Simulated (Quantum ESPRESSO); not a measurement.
# Collinear magnetic orders of TbCd with Quantum ESPRESSO, part 2 of 3

Does TbCd prefer parallel or opposed moments, or none?

Quantum ESPRESSO 7.5; PBE with U = 3.6 eV on Tb f (atomic projectors); plane waves with SSSP 1.3 efficiency PBE potentials, no spin-orbit coupling.

So far, absolute magnetization (μB): step 2 (start 1: ferro +) 6.30.

**3. Start 2: antiferro q=(1/2,1/2,1/2) +−**

The cell is doubled to 4 atoms to hold this order. The wavevector q is in fractions of the reciprocal vectors of the crystal's primitive cell, as the cells of these inputs are built from it; moments change sign between cells as cos(2π q·R).

Contents of pw.in:

```
&CONTROL
  calculation = 'scf'
  prefix = 'pwscf'
  outdir = './tmp'
  pseudo_dir = './pseudo'
  disk_io = 'nowf'
  tprnfor = .true.
  tstress = .true.
/
&SYSTEM
  ibrav = 0
  celldm(1) = 8
  nat = 4
  ntyp = 3
  ecutwfc = 60
  ecutrho = 480
  nbnd = 41
  occupations = 'smearing'
  smearing = 'fd'
  degauss = 0.00999582
  nspin = 2
  starting_magnetization(1) = 0.3158
  starting_magnetization(2) = -0.3158
  starting_magnetization(3) = 0
/
&ELECTRONS
  conv_thr = 8d-09
  electron_maxstep = 150
  mixing_beta = 0.3
/
ATOMIC_SPECIES
Tb1   158.9254 Tb.paw.z_19.atompaw.wentzcovitch.v1.2.upf
Tb2   158.9254 Tb.paw.z_19.atompaw.wentzcovitch.v1.2.upf
Cd    112.4140 Cd.pbe-dn-rrkjus_psl.0.3.1.UPF
CELL_PARAMETERS alat
   1.7640593373382    0.0000000000000    0.0000000000000
   0.8820296686691    0.8820296686691    0.0000000000000
   0.8820296686691    0.0000000000000    0.8820296686691
ATOMIC_POSITIONS crystal
Tb1     0.0000000000    0.0000000000    0.0000000000
Tb2     0.5000000000    0.0000000000    0.0000000000
Cd      0.7500000000    0.5000000000    0.5000000000
Cd      0.2500000000    0.5000000000    0.5000000000
K_POINTS automatic
4 8 8 0 0 0
HUBBARD {atomic}
U Tb1-4f 3.6000
U Tb2-4f 3.6000
```

Run with:

```sh
$ OMP_NUM_THREADS=1 mpirun -n 4 pw.x -nk 4 -in pw.in > pw.out
```

The log of the run:

```text
[banner, memory and clock lines left out]
Program PWSCF v.7.5 starts

     file Tb.paw.z_19.atompaw.wentzcovitch.v1.2.upf: wavefunction(s)  6S 0P 5D 0D 4F 0F renormalized
     file Tb.paw.z_19.atompaw.wentzcovitch.v1.2.upf: wavefunction(s)  6S 0P 5D 0D 4F 0F renormalized
     file Cd.pbe-dn-rrkjus_psl.0.3.1.UPF: wavefunction(s)  4D renormalized
     Message from routine setup:
     using ibrav=0 with symmetry is DISCOURAGED, use correct ibrav instead

     bravais-lattice index     =            0
     lattice parameter (alat)  =       8.0000  a.u.
     unit-cell volume          =     702.6670 (a.u.)^3
     number of atoms/cell      =            4
     number of atomic types    =            3
     number of electrons       =        62.00
     number of Kohn-Sham states=           41
     kinetic-energy cutoff     =      60.0000  Ry
     charge density cutoff     =     480.0000  Ry
     scf convergence threshold =      8.0E-09
     mixing beta               =       0.3000
     number of iterations used =            8  plain     mixing
     Exchange-correlation= PBE
                           (   1   4   3   4   0   0   0)
     Hubbard projectors: atomic
     Hubbard parameters of DFT+U (Dudarev formulation) in eV:
     U(Tb1-4f) =  3.6000
     U(Tb2-4f) =  3.6000

     Internal variables: lda_plus_u =T, lda_plus_u_kind = 0

     Internal variables: orbital_resolved =F, hub_pot_fix =F, apply_U = F

     celldm(1)=   8.000000  celldm(2)=   0.000000  celldm(3)=   0.000000
     celldm(4)=   0.000000  celldm(5)=   0.000000  celldm(6)=   0.000000

     crystal axes: (cart. coord. in units of alat)
               a(1) = (   1.764059   0.000000   0.000000 )
               a(2) = (   0.882030   0.882030   0.000000 )
               a(3) = (   0.882030   0.000000   0.882030 )

     reciprocal axes: (cart. coord. in units 2 pi/alat)
               b(1) = (  0.566874 -0.566874 -0.566874 )
               b(2) = (  0.000000  1.133749  0.000000 )
               b(3) = (  0.000000  0.000000  1.133749 )

     PseudoPot. # 1 for Tb read from file:
     Tb.paw.z_19.atompaw.wentzcovitch.v1.2.upf
     Pseudo is Projector augmented-wave + core cor, Zval = 19.0

     PseudoPot. # 2 for Tb read from file:
     Tb.paw.z_19.atompaw.wentzcovitch.v1.2.upf
     Pseudo is Projector augmented-wave + core cor, Zval = 19.0

     PseudoPot. # 3 for Cd read from file:
     Cd.pbe-dn-rrkjus_psl.0.3.1.UPF
     Pseudo is Ultrasoft + core correction, Zval = 12.0

     atomic species   valence    mass     pseudopotential
     Tb1              19.00   158.92540     Tb( 1.00)
     Tb2              19.00   158.92540     Tb( 1.00)
     Cd               12.00   112.41400     Cd( 1.00)

     Starting magnetic structure
     atomic species   magnetization
     Tb1             0.316
     Tb2            -0.316
     Cd              0.000

     48 Sym. Ops., with inversion, found

   Cartesian axes

     site n.     atom                  positions (alat units)
         1        Tb1    tau(   1) = (   0.0000000   0.0000000   0.0000000  )
         2        Tb2    tau(   2) = (   0.8820297   0.0000000   0.0000000  )
         3        Cd     tau(   3) = (   2.2050742   0.4410148   0.4410148  )
         4        Cd     tau(   4) = (   1.3230445   0.4410148   0.4410148  )

     number of k points=    19  Fermi-Dirac smearing, width (Ry)=  0.0100
                       cart. coord. in units 2pi/alat
        k(    1) = (   0.0000000   0.0000000   0.0000000), wk =   0.0039062
        k(    2) = (   0.0000000   0.0000000   0.1417186), wk =   0.0234375
        k(    3) = (   0.0000000   0.0000000   0.2834372), wk =   0.0234375
        k(    4) = (   0.0000000   0.0000000   0.4251558), wk =   0.0234375
        k(    5) = (   0.0000000   0.0000000  -0.5668744), wk =   0.0117188
        [... 14 further k-points ...]

     Dense  grid:   124893 G-vectors     FFT dimensions: ( 100,  72,  72)

     Smooth grid:    44039 G-vectors     FFT dimensions: (  72,  50,  50)

     Generating pointlists ...
     new r_m :   0.3151 (alat units)  2.5207 (a.u.) for type    1
     new r_m :   0.3151 (alat units)  2.5207 (a.u.) for type    2
     new r_m :   0.3151 (alat units)  2.5207 (a.u.) for type    3

     Initial potential from superposition of free atoms

     starting charge      61.9814, renormalised to      62.0000

     STARTING HUBBARD OCCUPATIONS:

     =================== HUBBARD OCCUPATIONS ===================
     ------------------------ ATOM    1 ------------------------
     Tr[ns(  1)] (up, down, total) =   7.00000  1.00000  8.00000
     Atomic magnetic moment for atom   1 =   6.00000
     [... lines left out ...]
     ------------------------ ATOM    2 ------------------------
     Tr[ns(  2)] (up, down, total) =   1.00000  7.00000  8.00000
     Atomic magnetic moment for atom   2 =  -6.00000
     [... lines left out ...]
     Number of occupied Hubbard levels =   16.0000

     Atomic wfc used for Hubbard projectors are NOT orthogonalized

     Starting wfcs are   82 randomized atomic wfcs
     Checking if some PAW data can be deallocated...

     Self-consistent Calculation

     iteration #  1     ecut=    60.00 Ry     beta= 0.30
     Davidson diagonalization with overlap
     ethr =  1.00E-02,  avg # of iterations =  1.9

     =================== HUBBARD OCCUPATIONS ===================
     ------------------------ ATOM    1 ------------------------
     Tr[ns(  1)] (up, down, total) =   7.00066  2.60072  9.60137
     Atomic magnetic moment for atom   1 =   4.39994
     [... lines left out ...]
     ------------------------ ATOM    2 ------------------------
     Tr[ns(  2)] (up, down, total) =   0.82665  7.00043  7.82709
     Atomic magnetic moment for atom   2 =  -6.17378
     [... lines left out ...]
     Number of occupied Hubbard levels =   17.4285

     total energy              =   -1700.92749771 Ry
     estimated scf accuracy    <       1.56346205 Ry

     total magnetization       =    -1.75 Bohr mag/cell
     absolute magnetization    =    11.31 Bohr mag/cell

     iteration #  2     ecut=    60.00 Ry     beta= 0.30
     Davidson diagonalization with overlap
     ethr =  2.52E-03,  avg # of iterations = 11.6

     total energy              =   -1698.80326025 Ry
     estimated scf accuracy    <      85.01834407 Ry

     total magnetization       =    -1.19 Bohr mag/cell
     absolute magnetization    =     1.83 Bohr mag/cell

     [... further iterations left out ...]

     iteration # 26     ecut=    60.00 Ry     beta= 0.30
     Davidson diagonalization with overlap
     ethr =  1.37E-09,  avg # of iterations =  1.5

     total energy              =   -1701.96571449 Ry
     estimated scf accuracy    <       0.00000011 Ry

     total magnetization       =    -0.28 Bohr mag/cell
     absolute magnetization    =    12.24 Bohr mag/cell

     iteration # 27     ecut=    60.00 Ry     beta= 0.30
     Davidson diagonalization with overlap
     ethr =  1.70E-10,  avg # of iterations =  5.6

     Magnetic moment per site  (integrated on atomic sphere of radius R)
     atom   1 (R=0.315)  charge= 16.9638  magn=  5.9152
     atom   2 (R=0.315)  charge= 16.9544  magn= -6.0861
     atom   3 (R=0.315)  charge= 11.1317  magn= -0.0050
     atom   4 (R=0.315)  charge= 11.1317  magn= -0.0050

     End of self-consistent calculation

     =================== HUBBARD OCCUPATIONS ===================
     ------------------------ ATOM    1 ------------------------
     Tr[ns(  1)] (up, down, total) =   7.00162  1.18826  8.18988
     Atomic magnetic moment for atom   1 =   5.81336
     [... lines left out ...]
     ------------------------ ATOM    2 ------------------------
     Tr[ns(  2)] (up, down, total) =   1.12585  7.00207  8.12792
     Atomic magnetic moment for atom   2 =  -5.87623
     [... lines left out ...]
     Number of occupied Hubbard levels =   16.3178

     [... lines left out ...]
     the Fermi energy is    12.4683 ev

!    total energy              =   -1701.96571450 Ry
     estimated scf accuracy    <          2.9E-09 Ry
     smearing contrib. (-TS)   =      -0.05650363 Ry
     internal energy E=F+TS    =   -1701.90921087 Ry

     The total energy is F=E-TS. E is the sum of the following terms:
     one-electron contribution =    -313.18478191 Ry
     hartree contribution      =     205.71426027 Ry
     xc contribution           =    -137.35767636 Ry
     ewald contribution        =    -509.76687445 Ry
     Hubbard energy            =       0.20392060 Ry
     one-center paw contrib.   =    -947.51805902 Ry

     total magnetization       =    -0.28 Bohr mag/cell
     absolute magnetization    =    12.24 Bohr mag/cell

     convergence has been achieved in  27 iterations

     Forces acting on atoms (cartesian axes, Ry/au):

     atom    1 type  1   force =     0.00000000    0.00000000    0.00000000
     atom    2 type  2   force =     0.00000000    0.00000000    0.00000000
     atom    3 type  3   force =     0.00000000   -0.00000000    0.00000000
     atom    4 type  3   force =     0.00000000    0.00000000   -0.00000000

     Total force =     0.000000     Total SCF correction =     0.000000

     Computing stress (Cartesian axis) and pressure

          total   stress  (Ry/bohr**3)                   (kbar)     P=       21.17
   0.00014394  -0.00000000  -0.00000000           21.17       -0.00       -0.00
  -0.00000000   0.00014394   0.00000000           -0.00       21.17        0.00
  -0.00000000   0.00000000   0.00014394           -0.00        0.00       21.17
```

Run time: 5 min. Hardware: 4 MPI ranks of Arm Neoverse V1, shared host; peak memory 1.9 GiB; 20 min of CPU time.

Spin moment in the atom's sphere by atom:

```csv
atom,spin moment in the atom's sphere (μB)
Tb1,5.92
Tb2,-6.09
Cd3,-0.01
Cd4,-0.01
```

Numbers from this step:

```yaml
smearing_term_ts: 0.7688 eV
pressure: 2.118 GPa
magnetization: -0.281 μB
absolute_magnetization: 12.24 μB
final_state: antiferromagnetic
```

Spin density in the ac plane at fractional y = 0.000, with atoms of Tb within 0.2 Å of it.

Values in units of 1e0 e/Å³, 8 rows by 16 columns, each cell a mean:
```
 6.0  3.8  0.5  0.0  0.0  0.0 -0.2 -2.2 -6.1 -3.9 -0.5  0.0  0.0  0.0  0.1  2.1
 0.4  0.8  0.4  0.0  0.0  0.0  0.0  0.0 -0.4 -1.0 -0.4  0.0  0.0  0.0  0.0  0.0
 0.0  0.0  0.0  0.0  0.0  0.0  0.0  0.0  0.0  0.0  0.0  0.0  0.0  0.0  0.0  0.0
 0.0  0.0  0.0  0.0  0.0  0.0  0.0  0.0  0.0  0.0  0.0  0.0  0.0  0.0  0.0  0.0
 0.0  0.0  0.0  0.0  0.0  0.0  0.0  0.0  0.0  0.0  0.0  0.0  0.0  0.0  0.0  0.0
 0.0  0.0  0.0  0.0  0.0 -0.1 -0.1  0.0  0.0  0.0  0.0  0.0  0.0  0.0  0.0  0.0
 0.3  0.0  0.0  0.0  0.0 -0.2 -1.5 -1.5 -0.2  0.0  0.0  0.0  0.0  0.3  1.3  1.4
 5.3  0.8  0.0  0.0  0.0 -0.1 -2.1 -6.9 -5.4 -1.0  0.0  0.0  0.0  0.1  2.0  6.8
```
Columns run along a (7.5 Å), rows up along c (5.3 Å). Atoms in or near the plane, at fractional coordinates: Tb at (0.00, 0.00), Tb at (0.50, 0.00).

Valence density in the ac plane at fractional y = 0.000, with atoms of Tb within 0.2 Å of it. It is the smooth field of the valence electrons, not physical close to the nuclei.

Ten steps, logarithmic in the rise over the least value, from '_' (0 e/Å³) to '@' (15 e/Å³), each cell a mean:
```
@@@@##--..____..==##@@@@%%++::______::**%%
%%%%##++::______..==##%%%%**--..______::++
==****++::________..--++**++==..________::
..::----::..__________::------..__________
____......________________....____________
__________________________________________
__________________________________________
__________________________________________
__________________________________________
____________..::....____________..::::..__
..________..::====--::__________..--====--
==..________::++####++--________..==**##**
%%++::______..++%%@@%%**--________--**%%@@
@@%%++..______--**@@@@@@**--______..++%%@@
```
Columns run along a (7.5 Å), rows up along c (5.3 Å). Atoms in or near the plane, at fractional coordinates: Tb at (0.00, 0.00), Tb at (0.50, 0.00).

**4. Run 3 (antiferro q=(0,1/2,1/2) +−)**

The cell is doubled to 4 atoms to hold this order.

pw.in: that of step 3 with these lines changed.

```diff
@@ -35,12 +35,12 @@
 CELL_PARAMETERS alat
-   1.7640593373382    0.0000000000000    0.0000000000000
-   0.8820296686691    0.8820296686691    0.0000000000000
-   0.8820296686691    0.0000000000000    0.8820296686691
+   0.8820296686691    0.0000000000000    0.0000000000000
+   0.0000000000000    1.7640593373382    0.0000000000000
+   0.0000000000000    0.8820296686691    0.8820296686691
 ATOMIC_POSITIONS crystal
 Tb1     0.0000000000    0.0000000000    0.0000000000
-Tb2     0.5000000000    0.0000000000    0.0000000000
-Cd      0.7500000000    0.5000000000    0.5000000000
-Cd      0.2500000000    0.5000000000    0.5000000000
+Tb2     0.0000000000    0.5000000000    0.0000000000
+Cd      0.5000000000    0.0000000000    0.5000000000
+Cd      0.5000000000    0.5000000000    0.5000000000
 K_POINTS automatic
-4 8 8 0 0 0
+8 4 8 0 0 0
 HUBBARD {atomic}
```

The log of the run:

```text
     [... lines left out ...]
Program PWSCF v.7.5 starts
     [... lines left out ...]
     number of atoms/cell      =            4
     [... lines left out ...]
     number of electrons       =        62.00
     number of Kohn-Sham states=           41
     kinetic-energy cutoff     =      60.0000  Ry
     charge density cutoff     =     480.0000  Ry
     scf convergence threshold =      8.0E-09
     [... lines left out ...]
     16 Sym. Ops., with inversion, found
     [... lines left out ...]
     number of k points=    45  Fermi-Dirac smearing, width (Ry)=  0.0100
     [... lines left out ...]
     iteration # 50     ecut=    60.00 Ry     beta= 0.30
     [... lines left out ...]
     Magnetic moment per site  (integrated on atomic sphere of radius R)
     atom   1 (R=0.315)  charge= 16.9496  magn=  6.0727
     atom   2 (R=0.315)  charge= 16.9412  magn= -6.1759
     atom   3 (R=0.315)  charge= 11.1285  magn= -0.0000
     atom   4 (R=0.315)  charge= 11.1285  magn= -0.0000
     [... lines left out ...]
     Tr[ns(  1)] (up, down, total) =   7.00150  1.11128  8.11278
     [... lines left out ...]
     Tr[ns(  2)] (up, down, total) =   1.06762  7.00213  8.06975
     [... lines left out ...]
     the Fermi energy is    12.4799 ev
!    total energy              =   -1702.02131890 Ry
     estimated scf accuracy    <          7.9E-10 Ry
     smearing contrib. (-TS)   =      -0.04622628 Ry
     [... lines left out ...]
     total magnetization       =    -0.14 Bohr mag/cell
     absolute magnetization    =    12.67 Bohr mag/cell
     convergence has been achieved in  50 iterations
     [... lines left out ...]
     Total force =     0.000000     Total SCF correction =     0.000000
     [... lines left out ...]
          total   stress  (Ry/bohr**3)                   (kbar)     P=       17.64
     [... lines left out ...]
```

It took 13 min on 4 MPI ranks; peak memory 2.1 GiB; 53 min of CPU time.

Spin moment in the atom's sphere by atom:

| atom | spin moment in the atom's sphere (μB) |
| --- | --- |
| Tb1 | 6.07 |
| Tb2 | -6.18 |
| Cd3 | 0.00 |
| Cd4 | 0.00 |

Read from the output:

```yaml
smearing_term_ts: 0.6289 eV
pressure: 1.764 GPa
magnetization: -0.14 μB
absolute_magnetization: 12.67 μB
final_state: antiferromagnetic
```

(Continued in part 3 of 3.)

[Logs and program files are shortened in this print: banners, set-up blocks, solver, clock and traceback lines can be left out without a mark of their own.]

[Logs are printed without paths, hosts, clocks, repeated set-up lines and the standing remarks that a program may print on its own settings, such as how far it seeks lower states.]

[Hosts, paths, dates, database ids (printed as entryN), source tags and the programs' standing remarks are cut or masked in the printed files.]

[Where a cell is said to come from a database of computed structures, the database is the Materials Project.]
